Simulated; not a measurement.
# Cost against accuracy in the optics of Ca2BIN2 (model structure), part 2 of 2

Settings are changed, step by step, from a base run on Ca2BIN2 (model structure). The structure is a model built here, which may or may not match a known phase. It was built so: All Br replaced by I and Sr replaced by Ca in the R-3m structure of Sr2BBrN2.

DFT, PBE, plane-wave PAW, default files, scalar-relativistic, independent-particle optical response without local fields.

So far, electronic dielectric constant ε∞, mean over x, y and z (by symmetry where fewer were run): step 3 (spectrum, PBE, no local fields) 4.53; step 5 (static response, LDA) 4.21.

## (7) Bands of the ground state alone

Against step 3, at the same geometry, the band count changes.

How many empty bands does the window need?

input.yaml reads:

```yaml
crystal:
  lattice:
    - [1.9746160267, 1.1400450928, 9.0903931743]
    - [-1.9746160267, 1.1400450928, 9.0903931743]
    - [0.0, -2.2800901909, 9.0903931737]
  atoms:
    - { symbol: I, position: [0.0, 0.0, 0.0] }
    - { symbol: Ca, position: [0.7563474059, 0.7563474059, 0.7563474059] }
    - { symbol: Ca, position: [0.2436525941, 0.2436525941, 0.2436525941] }
    - { symbol: "N", position: [0.5494858724, 0.5494858724, 0.5494858724] }
    - { symbol: "N", position: [0.4505141276, 0.4505141276, 0.4505141276] }
    - { symbol: B, position: [0.5, 0.5, 0.5] }
kpoints:
  mp_grid: { grid: [7, 7, 7] }
scf:
  occupations: { method: fixed }
  n_extra_bands: 18
hamiltonian:
  xc: pbe
  pseudopotentials: { kind: paw }
output:
  optics:
    e_range: [0, 40]
    de: 0.05
    sigma: 0.1
    nscf_kmesh: { grid: [8, 8, 8] }
    bands: scf
```

The run is started by

```sh
$ dft run input.yaml --threads 2 --pin off --max-ram 5120MiB --backend cpu --events-out ev --progress --plain --runs-dir out
```

Numbers of over 12 decimals in the logs are rounded to 6 here.

What it wrote:

```text
[...]
Crystal: 6 atoms, lattice volume = 122.783 Å³
Basis set: ecut = 420 eV, 2461 PW (Γ), FFT grids on a1−a3, a2−a3, a3
Bands: 43, of which v1, the nominal top of the filled ones, is band 25 counted from 1 (24 counted from 0)
[...]
k-points: 44 of 343
[...]
SCF 1 converged in 9 iterations: F = -12078.303875 eV  dr2 = 8.79e-12
[...]
SCF converged after 9 iterations
Free energy (F): -12078.303875 eV
[...]
Fermi energy:    5.776675 eV
[...]
(head of the table of spectra)
# eps_inf(xx yy zz) = 3.943140 3.943140 4.743018
# eps_inf_bands = summed_by_request
# eps_inf_summed_bands(xx yy zz) = 3.943140 3.943140 4.743018
# k_sum = mesh_cells
# eps2_relative_error = 0.0033
# eps_inf_relative_error = 0.0037
# f_sum_n_eff(xx yy zz) = 21.843222 21.843222 23.871881 of n_electrons = 50.000000
# f_sum_n_eff_momentum_only(xx yy zz) = 21.148104 21.148104 22.245932
# n_bands = 43
# valid_up_to_ev = 9.258518
# loss_band_truncation_warned_of = loss_summed_bands_xx loss_summed_bands_yy loss_summed_bands_zz
# evaluated_top_ev = 56.200000
# all_electron_strengths = true
```

Wall time 28 s (2 threads of AMD EPYC 9R45, shared host); peak memory 1.3 GiB.

Read-outs, printed or worked out from the files:

```
electronic dielectric constant ε∞, mean over x, y and z (by symmetry where fewer were run)                                                          : 4.210
absorption onset, first axis (α over 10⁴ cm⁻¹, or the direct gap if that lies higher)                                                               : 3.074 eV
main peak of Im epsilon, first axis                                                                                                                 : 5.540 eV
photocurrent from vertical transitions in a film 500 nm thick on a perfect mirror (two passes), AM1.5G, no front reflection, all carriers collected : 1.317 mA/cm²
least direct gap on the mesh                                                                                                                        : 2.980 eV
bands summed                                                                                                                                        : 43
spectra valid up to                                                                                                                                 : 9.259 eV
program's estimate of the k-sum error in Im epsilon                                                                                                 : 0.33 %
electrons in the f-sum                                                                                                                              : 21.84
```

The runs together, line E ∥ x or y. Table of Im ε, E ∥ x or y by photon energy; read off at these points:

```csv
photon energy (eV),base run,bands of the ground state alone
2.0,0,0
3.0,0.0844,0.0839
4.0,0.163,0.162
5.0,3.44,3.44
5.5,8.73,8.72
6.0,7.07,7.07
6.8,6.83,6.83
7.0,6.18,6.17
7.6,6.69,6.68
8.0,3.66,3.66
9.0,3.86,3.85
10.0,2.55,-
11.0,1.72,-
12.0,1.31,-
13.0,1.38,-
14.0,0.880,-
15.0,0.634,-
16.0,0.574,-
17.0,0.376,-
18.0,0.338,-
19.0,0.321,-
20.0,0.341,-
21.0,0.379,-
22.0,0.357,-
23.0,0.402,-
24.0,0.613,-
25.0,1.16,-
26.0,1.27,-
27.0,1.76,-
27.3,2.54,-
28.0,0.740,-
29.0,0.511,-
30.0,0.297,-
31.0,0.202,-
```

ε∞ goes from 4.53 to 4.21, the least direct gap stays at 2.98 eV, the onset hardly moves (3.079 to 3.074 eV) and the main peak stays at 5.54 eV, in 38 % of the base run's time. This run lacks the estimate for the higher bands; the summed bands alone gave 4.51 in the other.

## (8) Coarser mesh, 4×4×4

The spectrum is a sum over the zone, so the mesh is the first thing to converge.

Changes to input.yaml since step 7:

```diff
@@ -16,3 +16,2 @@
   occupations: { method: fixed }
-  n_extra_bands: 18
 hamiltonian:
@@ -25,3 +24,3 @@
     sigma: 0.1
-    nscf_kmesh: { grid: [8, 8, 8] }
-    bands: scf
+    nscf_kmesh: { grid: [4, 4, 4] }
+    bands: auto
```

What it wrote:

```text
[...]
Crystal: 6 atoms, lattice volume = 122.783 Å³
Basis set: ecut = 420 eV, 2461 PW (Γ), FFT grids on a1−a3, a2−a3, a3
Bands: 31, of which v1, the nominal top of the filled ones, is band 25 counted from 1 (24 counted from 0)
[...]
k-points: 44 of 343
[...]
SCF 1 converged in 9 iterations: F = -12078.303875 eV  dr2 = 4.40e-12
[...]
SCF converged after 9 iterations
Free energy (F): -12078.303875 eV
[...]
Fermi energy:    5.776675 eV
[...]
(head of the table of spectra)
# eps_inf(xx yy zz) = 4.277305 4.277305 5.028789
# eps_inf_bands = all
# eps_inf_summed_bands(xx yy zz) = 4.260796 4.260796 5.015020
# eps_inf_completed(xx yy zz) = 4.277305 4.277305 5.028789
# k_sum = mesh_cells
# eps2_relative_error = 0.0014
# eps_inf_relative_error = 0.0037
# f_sum_n_eff(xx yy zz) = 40.625783 40.625783 41.602408 of n_electrons = 50.000000
# f_sum_n_eff_momentum_only(xx yy zz) = 30.324974 30.324974 30.863250
# n_bands = 114
# n_bands_set_by = photon_energy
# valid_up_to_ev = 37.546821
# evaluated_top_ev = 85.100000
# all_electron_strengths = true
# band_completion = completed
# lanczos_steps = 6
# wanted_up_to_ev = 30.807664
# change_inside_cells = 0.0003 (estimated)
```

The job ended after 21 s (2 threads; peak memory 1.1 GiB; 40 s of CPU time).

This step gave:

```
electronic dielectric constant ε∞, mean over x, y and z (by symmetry where fewer were run)                                                          : 4.528
absorption onset, first axis (α over 10⁴ cm⁻¹, or the direct gap if that lies higher)                                                               : 3.080 eV
main peak of Im epsilon, first axis                                                                                                                 : 5.539 eV
photocurrent from vertical transitions in a film 500 nm thick on a perfect mirror (two passes), AM1.5G, no front reflection, all carriers collected : 1.293 mA/cm²
bands summed                                                                                                                                        : 114
spectra valid up to                                                                                                                                 : 37.55 eV
program's estimate of the k-sum error in Im epsilon                                                                                                 : 0.14 %
electrons in the f-sum                                                                                                                              : 40.63
```

The Im ε, E ∥ x or y has structure finer than the step of the table below, so its rows give means over 1 eV, whole bins alone (the curve runs from 0 to 31.4 eV). Peaks (eV: height): base run 5.5: 8.73, 6.8: 6.83, 7.6: 6.69, 9.1: 4.29, 27.3: 2.54; coarser mesh, 4×4×4 5.5: 8.72, 6.8: 6.83, 7.6: 6.69, 9.1: 4.29, 27.3: 2.54.

The runs together, line E ∥ x or y. Im ε, E ∥ x or y against photon energy; means over each step:

```csv
photon energy (eV),base run,"coarser mesh, 4×4×4"
2,0,0
3,0.0894,0.0892
4,0.250,0.250
5,4.04,4.04
6,7.06,7.06
7,6.05,6.06
8,4.57,4.57
9,3.57,3.57
10,2.54,2.54
11,1.72,1.72
12,1.41,1.41
13,1.30,1.30
14,0.912,0.912
15,0.661,0.661
16,0.574,0.575
17,0.386,0.386
18,0.334,0.334
19,0.326,0.326
20,0.355,0.355
21,0.368,0.368
22,0.359,0.359
23,0.388,0.388
24,0.551,0.551
25,1.20,1.20
26,1.31,1.31
27,1.73,1.73
28,0.808,0.808
29,0.446,0.445
30,0.308,0.308
```

ε∞ stays at 4.53, the least direct gap stays at 2.98 eV, the onset stays at 3.08 eV and the main peak stays at 5.54 eV, in 28 % of the base run's time.

## (9) The ladder

Missteps, static runs and runs along another axis are left out of this table.

Times are for 2 threads of AMD EPYC 9R45, shared host. The series side by side:

```csv
no.,run,"electronic dielectric constant ε∞, mean over x, y and z (by symmetry where fewer were run)","absorption onset, first axis (α over 10⁴ cm⁻¹, or the direct gap if that lies higher) (eV)","main peak of Im epsilon, first axis (eV)",least direct gap on the mesh (eV),time,memory (GiB)
1,spectrum,4.527,3.079,5.540,2.980,74 s,2.3
2,"volume, -6 %",4.627,3.169,5.700,3.011,70 s,2.3
3,bands of the ground state alone,4.210,3.074,5.540,2.980,28 s,1.3
4,"coarser mesh, 4×4×4",4.528,3.080,5.539,2.980,21 s,1.1
```

## (10) Summary of results

```yaml
electronic_dielectric_constant_eps_infinity_mean_over_x_y_and_z_by_symmetry_where_fewer_were_run_independent_particles: 4.53
absorption_onset_first_axis_alpha_over_1e4_cm_minus1_or_the_direct_gap_if_that_lies_higher: 3.08 eV
main_peak_of_im_epsilon_first_axis: 5.54 eV
photocurrent_from_vertical_transitions_in_a_film_500_nm_thick_on_a_perfect_mirror_two_passes_am1p5g_no_front_reflection_all_carriers_collected: 1.30 mA/cm²
electronic_dielectric_constant_eps_infinity_mean_over_x_y_and_z_by_symmetry_where_fewer_were_run_static_response_lda: 4.21
```

ε∞, missteps apart, moves most in “bands of the ground state alone” (-7 %) and “volume, -6 %” (+2 %). It changes by under 1 % in “coarser mesh, 4×4×4”. The absorption coefficient passes 10⁴ cm⁻¹ at 3.08 eV, inside the visible range. Across the runs of step 9 the electronic dielectric constant ε∞, mean over x, y and z (by symmetry where fewer were run) runs from 4.21 (bands of the ground state alone) to 4.63 (volume, -6 %), while the wall time spans a factor of 3.6. In the base spectrum excitons and phonon-assisted transitions are missing, and so are local fields; PBE gaps are as a rule too small, which pulls the onset down and ε∞ up. In the base run ε includes the program's bounded estimate of what the bands above those summed add. Spin-orbit coupling is left out although heavy atoms are present.

[Logs are printed without paths, hosts, clocks, repeated set-up lines and the standing remarks that a program may print on its own settings, such as how far it seeks lower states.]

[Hosts, paths, dates, database ids (printed as entryN), source tags and the programs' standing remarks are cut or masked in the printed files.]
